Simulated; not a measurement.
# SrBr2 (Pnma): V_Br (site 1), q = +1, part 2 of 2

One charge state (+1) of a vacancy in SrBr2 (Pnma), run in a cell of 72 host atoms with 1 Br taken out.

Plane-wave PAW DFT, PBEsol; relaxation and single points of a defect supercell at fixed charge in a uniform background.

So far: Starting point; Relaxing the atoms, PBEsol.

**3. Single point**

Level of this step: plane-wave PAW DFT, PBEsol; single point of a charged defect supercell on the structure relaxed with PBEsol; PAW set soft_1.

Defect states can disperse in a cell of this size, so the energy is taken again at a 2×2×2 shifted mesh, on the relaxed structure. This run also reports how far each state near the gap is spread.

The sampling is now a 2×2×2 shifted mesh.

Contents of qp1.point/input.yaml:

```yaml
crystal:
  checkpoint: "../qp1.relax.run"
  host: checkpoint
total_charge: 1
basis:
  ecutwfc: 420
  xc_grid: 2
hamiltonian:
  xc: pbesol
  pseudopotentials: { kind: paw, paw: { folder: soft_1 }, xc_functional: pbe }
kpoints:
  mp_grid: { grid: [2, 2, 2], shift: [0.5, 0.5, 0.5] }
scf:
  occupations: { method: fermi_dirac, width: 0.01 }
  max_iter: 80
output:
  forces: true
  eigenvalues: true
  charged_corrections:
    epsilon: [3.26, 3.26, 3.29]
    static_epsilon: [6.43, 6.55, 6.35]
    defect_position: [0.624914, 0.416667, 0.440036]
  eigenstates: { localisation: true }
  populations: true
  band_densities: [{ bands: [v1, v1] }, { bands: [c1, c1] }]
  write_density: true
  write_potential: true
  volumetric_format: npy
checkpoint:
  read: "../qp1.relax.run"
  write: "../qp1.point.run"
  compress: false
  write_wavefunctions: false
  write_every: 100000
```

Command:

```sh
$ dft run input.yaml --threads 4 --pin off --max-ram 15073MiB --backend cpu --events-out ev --progress --plain --runs-dir out
```

Numbers of over 12 decimals in the logs are rounded to 6 here.

The log of the run:

```text
[...]
crystal.checkpoint: the structure is that of <dir>, a `relax` run, at its step 5: its result, under pbesol at a charge of 1 e; 71 atoms read, 0 with a starting moment; crystal.structure_sha256 for this input is
[...]
Crystal: 71 atoms, lattice volume = 2431.172 Å³
Basis set: ecut = 420 eV, 47533 PW (Γ), exchange–correlation on 160×192×216 points (8 copies of the dense FFT grid, shifted against one another)
Bands: 355, of which v1, the nominal top of the filled ones, is band 284 counted from 1 (283 counted from 0)
Symmetry: 1 space group operations
[...]
k-points: 4 of 8 (time reversal used)
[...]
Stability of the state it starts from, as read at its close in the unpolarized treatment: not read negative (Ritz values of 1 − χ₀K, real part plus size of imaginary part, from 1.0 to 1.9, by its mixing steps under no symmetry)
[...]
iter 1 solved again at ethr=3.63e-7 eV; its pass at ethr=3.10e-3 eV (dr2=2.06e-3 eV) is discarded
SCF iter   1: F=—  HF=-212585.405755 eV  |F-HF|=—  |Δ(HF+E_count)|=         —  Δρ=9.39e-6  dr2=1.36e-6  ethr=3.63e-7  ⟨swp⟩=11.8  Hψ=14682  notcnv=0  defer=51
eigensolver tolerance schedule: the retry pair's looser diagonalisation over-reported the residual by 1514.13 of it (diagonalisation noise at 0.22 of the residual, at the tolerance the schedule requests for it); [...]
[...]
SCF iter   2: F=—  HF=-212585.406098 eV  |F-HF|=—  |Δ(HF+E_count)|=   3.43e-4  Δρ=4.86e-6  dr2=3.99e-7  ethr=2.40e-10  ⟨swp⟩=3.2  Hψ=3627  notcnv=0
SCF iter   3: F=-212585.406098 eV  HF=-212585.406098 eV  |F-HF|=7.28e-9  |Δ(HF+E_count)|=   1.00e-7  Δρ=9.43e-7  dr2=2.14e-8  ethr=1.76e-11  ⟨swp⟩=13.5  Hψ=12837  notcnv=0
SCF 1 converged in 3 iterations: F = -212585.406098 eV  dr2 = 2.14e-8
[...]
WARN: The input density's exchange-correlation potential varies sharply where the density is thin. Do not read a vacuum level from v_tot or v_xc, or from such a field of the output density. [...]
SCF converged after 3 iterations
Free energy (F): -212585.406098 eV
[...]
Internal energy: -212585.406098 eV  (E = F + TS)
E sigma→0 (E₀):  -212585.406098 eV
Fermi energy:    4.982408 eV
[...]
--- Forces (eV/Å), atoms counted from 1 ---
  atom   1  Sr    -0.00045753     0.00079127     0.00243475
  atom   2  Sr     0.00046945     0.00103694    -0.00189748
  [... 1 atom left out ...]
  atom   4  Sr     0.00086470    -0.00111613     0.00121101
  atom   5  Br     0.00035335     0.00015476     0.00038773
  [... 5 atoms left out ...]
  atom  11  Br     0.00039922     0.00386574     0.00134992
  [... 16 atoms left out ...]
  atom  28  Sr     0.00066891     0.00009181     0.00118071
  atom  29  Br     0.00012038     0.00062287    -0.00040643
  atom  30  Br     0.00004644    -0.00076563    -0.00016570
  [... 3 atoms left out ...]
  atom  34  Br    -0.00093685    -0.00242190     0.00016462
  [... 1 atom left out ...]
  atom  36  Sr     0.00318086    -0.00107846    -0.00095657
  [... 4 atoms left out ...]
  atom  41  Br     0.00187851     0.00015745    -0.00021669
  [... 5 atoms left out ...]
  atom  47  Br    -0.00029088     0.00115277     0.00064237
  [... 24 atoms left out ...]
  max |Σ_I F_I| component: 5.76e-5 eV/Å
[...]
F Makov-Payne    = n/a  (the rows are of the electrons' constant alone; dft place-levels tells what screens the charge)
[...]
--- Band table (eV) ---
[...]
[... further k-points left out ...]
--- Löwdin populations: 71 sites ---
  site symbol       q [e]
     0     Sr      8.4065
     1     Sr      8.4022
  [... 1 atom left out ...]
     3     Sr      8.3831
     4     Br      7.6801
  [... 5 atoms left out ...]
    10     Br      7.6854
  [... 16 atoms left out ...]
    27     Sr      8.3831
    28     Br      7.6801
    29     Br      7.6782
  [... 3 atoms left out ...]
    33     Br      7.6854
  [... 1 atom left out ...]
    35     Sr      8.3900
  [... 4 atoms left out ...]
    40     Br      7.6825
  [... 5 atoms left out ...]
    46     Br      7.6870
  [... 24 atoms left out ...]
  spilling = 0.009706 (of n_electrons = 568.000000)
--- Band densities, each state counted as filled ---
  window                                       electrons  max residual (eV)  cut levels
  bands: [v1, v1]                               2.000000             2.6e-9           0
  bands: [c1, c1]                               2.000000             2.5e-4           0
```

Run time: 5.9 min. Hardware: 4 threads of Arm Neoverse V1, shared host; peak memory 12 GiB.

The column dr2 measures how far the density is from self-consistency, as an energy; F and HF (Harris–Foulkes) agree once it is small.

Under PBEsol at a 2×2×2 shifted mesh the largest force component on this structure is 0.01 eV/Å.

From eigenstates.tsv, first k-point; energies on the run's zero. The participation number counts the atoms that a state is spread over, of 71; bands count from 0.

```csv
spin,band,energy (eV),occupation,participation,largest share on,share
both,278,2.577,2.00,25.2,Br68,0.12
both,279,2.599,2.00,22.7,Br44,0.11
both,280,2.615,2.00,21.6,Br57,0.13
both,281,2.628,2.00,17.1,Br66,0.14
both,282,2.642,2.00,17.7,Br19,0.14
both,283,2.689,2.00,29.7,Br59,0.09
both,284,7.273,0.00,19.2,Sr28,0.11
both,285,7.713,0.00,44.8,Sr4,0.07
both,286,7.786,0.00,55.0,Sr36,0.05
both,287,7.804,0.00,37.0,Sr4,0.07
both,288,7.853,0.00,48.3,Sr28,0.06
```

Under PBEsol at the first k-point of a 2×2×2 shifted mesh, the highest filled state is spread over 30 of 71 atoms, and the lowest empty one, 4.58 eV above it, is spread over 19 of 71 atoms.

Valence electrons by atom (Löwdin), nearest atoms first, with the excess over far atoms of the same element, which can also hold differences between inequivalent host sites (the log counts sites from 0):

```csv
atom,distance from the centre (Å),electrons,excess
Sr28,3.29,8.383,-0.023
Sr4,3.29,8.383,-0.023
Br34,3.44,7.685,0.009
Br11,3.44,7.685,0.009
Sr36,3.53,8.390,-0.016
Br30,3.56,7.678,0.001
Br41,3.84,7.683,0.006
Br29,4.04,7.680,0.003
```

Smooth density of the highest filled band in the ac plane at fractional y = 0.417, through the centre, with atoms of Sr and Br within 0.45 Å of it.

Ten even steps from '_' (-0.02 × 1e-2 Å⁻³) to '@' (1.85 × 1e-2 Å⁻³), each cell a mean:
```
________________________________::++@@**__::==::..______________
________________________________::++%%::__%%@@==..______________
________......____________________....__..====::________________
________--**==::________________________________________________
..--++::__--==::________________________________________________
..::++++::______________________________________________________
____....____________________________....________________________
__________________________________________..____________________
________________________________________....____________________
________..______________________________________________________
________________________________________________________________
______....______________________________________________________
________________________________________________________________
________________________________________________________________
________________________________________________________________
________::::..__________________________________________________
____..__________________________________________________________
____..::..______________________________________________________
________________________________________________________________
________________________________________________________________
______......____________________________________________________
______::====::__________________________________________________
__..::____....__________________________________________________
..::====..________________________..::..________________________
```
Columns run along a (11.2 Å), rows up along c (15.4 Å). Atoms in or near the plane, at fractional coordinates: Sr at (0.83, 0.07), Sr at (0.33, 0.18), Br at (0.62, 0.21), Br at (0.12, 0.31), Br at (0.11, 0.06), Sr at (0.86, 0.60), Sr at (0.34, 0.68), Br at (0.62, 0.69), Br at (0.12, 0.81), Br at (0.12, 0.56), Br at (0.63, 0.94).

Smooth density of the lowest empty band in the ac plane at fractional y = 0.417, through the centre, with atoms of Sr and Br within 0.45 Å of it.

Values in units of 1e-2 Å⁻³, 13 rows by 16 columns, each cell a mean:
```
0.0 0.0 0.0 0.1 0.1 0.0 0.0 0.0 0.0 0.1 0.1 0.1 0.0 0.0 0.0 0.0
0.0 0.0 0.0 0.0 0.0 0.0 0.0 0.0 0.0 0.1 0.1 0.1 0.0 0.0 0.0 0.0
0.0 0.1 0.1 0.0 0.0 0.0 0.0 0.1 0.1 0.2 0.2 0.2 0.1 0.1 0.1 0.0
0.1 0.0 0.0 0.0 0.0 0.0 0.0 0.0 0.1 0.1 0.1 0.1 0.0 0.1 0.2 0.2
0.3 0.0 0.0 0.0 0.0 0.0 0.0 0.0 0.1 0.3 0.3 0.1 0.2 0.4 1.3 1.1
0.1 0.2 0.1 0.0 0.0 0.1 0.1 0.1 0.2 0.4 0.9 1.5 1.6 0.5 0.5 0.2
0.0 0.1 0.1 0.1 0.1 0.1 0.2 0.3 0.6 1.0 1.7 2.3 2.2 0.7 0.1 0.0
0.0 0.0 0.0 0.1 0.2 0.1 0.2 0.4 0.9 1.7 2.4 2.4 1.6 0.6 0.1 0.0
0.0 0.1 0.1 0.1 0.1 0.1 0.1 0.4 0.8 1.5 2.1 1.9 1.1 0.5 0.2 0.1
0.0 0.0 0.1 0.0 0.0 0.1 0.1 0.1 0.1 0.6 0.7 0.3 0.3 0.2 0.1 0.1
0.0 0.0 0.0 0.1 0.0 0.1 0.0 0.1 0.2 0.3 0.4 0.1 0.1 0.1 0.1 0.1
0.0 0.1 0.0 0.0 0.0 0.1 0.1 0.2 0.3 0.5 0.5 0.4 0.1 0.2 0.0 0.1
0.0 0.1 0.0 0.0 0.0 0.0 0.0 0.1 0.1 0.1 0.1 0.1 0.0 0.1 0.1 0.1
```
Columns run along a (11.2 Å), rows up along c (15.4 Å). Atoms in or near the plane, at fractional coordinates: Sr at (0.83, 0.07), Sr at (0.33, 0.18), Br at (0.62, 0.21), Br at (0.12, 0.31), Br at (0.11, 0.06), Sr at (0.86, 0.60), Sr at (0.34, 0.68), Br at (0.62, 0.69), Br at (0.12, 0.81), Br at (0.12, 0.56), Br at (0.63, 0.94).

Valence density in the ac plane at fractional y = 0.417, through the centre, with atoms of Sr and Br within 0.45 Å of it. It is the smooth field of the valence electrons, not physical close to the nuclei.

Ten even steps from '_' (0.0 e/Å³) to '@' (2.5 e/Å³), each cell a mean:
```
__________________________________..------==--..________________
__________________________________::==::..----..________________
______......________________________::----::..__________________
__..--------::..________________________________________________
__::==::__----..________________________________________________
__..::------::..____________________........____________________
________..______..++####++..______::--------::__________________
________________--@@%%%%@@--____..--==....==--..________________
______....______..==****==..______..::----::..____::++##**--____
__::--------::__________________________________..++@@%%@@##::__
..--==....==--..__________________________________::**####==..__
__..--------..________________________________________..________
________________________________________________________________
________________________________________________________________
______......____________________________________________________
__..--------::..________________________________________________
__::==::__----..________________________________________________
__..::------::..__________________..::----::..__________________
________________..++####==..____..::==..::==::..________________
________________--@@%%@@@@--____..::==----==::__________________
______....______..==####==..________........______..::::..______
__::--------..__________________________________::##@@@@##::____
..----....==::__________________________________--%%@@@@%%--____
__::--------..______________________..........__..::====::______
```
Columns run along a (11.2 Å), rows up along c (15.4 Å). Atoms in or near the plane, at fractional coordinates: Sr at (0.83, 0.07), Sr at (0.33, 0.18), Br at (0.62, 0.21), Br at (0.12, 0.31), Br at (0.11, 0.06), Sr at (0.86, 0.60), Sr at (0.34, 0.68), Br at (0.62, 0.69), Br at (0.12, 0.81), Br at (0.12, 0.56), Br at (0.63, 0.94).

From the caveats of place-levels on the PBEsol run of this state at a 2×2×2 shifted mesh, each cut to its opening words:

- charge +1: its displacements don't fall off away from the defect: farther atoms stand 0.035 Å off the host's places

**4. Outcome**

```yaml
charge: +1
total_moment: none, the run has no spin polarisation
energy_gained_in_the_first_finished_relaxation_of_this_state_as_set_up: 0.81 eV, from the randomly displaced start
largest_displacement_from_the_ideal_sites: 0.50 Å
atoms_nearest_to_the_centre: Sr 3.29, Sr 3.29, Br 3.44, Br 3.44, Sr 3.53, Br 3.56 Å
correction_by_place_levels_image_charge_and_alignment_pbesol: 0.11 eV
highest_filled_state_at_the_first_k_point: spread over 30 of 71 atoms
lowest_empty_state_at_the_first_k_point: 4.58 eV above it, spread over 19 of 71 atoms
```

At charge +1 the cell relaxes by 0.81 eV from its start (a figure that depends in part on that start) in its first finished relaxation; after the last one (PBEsol) atoms stand up to 0.50 Å from the ideal sites; at the first k-point the highest filled state is spread over 30 of 71 atoms and the lowest empty one lies 4.58 eV above it. place-levels (PBEsol) holds charge +1 at 0 μB, and puts (+1/0) at 3.69 eV above the valence top, with a gap of 4.42 eV. The energy fell by 0.810 eV from the randomly displaced start; against the sites as typed, Sr36 ends farthest off, by 0.50 Å, once the mean shift is taken out. Against a neutral run at the same places, place-levels reads the difference in charge as narrow (1.75 Å where it is widest against the cell, wide from 1.94 Å); the carrier so read can be that of either run. Limits: PBEsol makes the gap too small and tends to spread out bound carriers.

[Logs are printed without paths, hosts, clocks, repeated set-up lines and the standing remarks that a program may print on its own settings, such as how far it seeks lower states.]

[Hosts, paths, dates, database ids (printed as entryN), source tags and the programs' standing remarks are cut or masked in the printed files.]

[A defect's name tells the site on which it was built; relaxed atoms can leave that site.]

[For some hosts the program warned that the k-mesh of the response run may be too coarse for force constants and the static dielectric constant; such warnings are not shown here.]
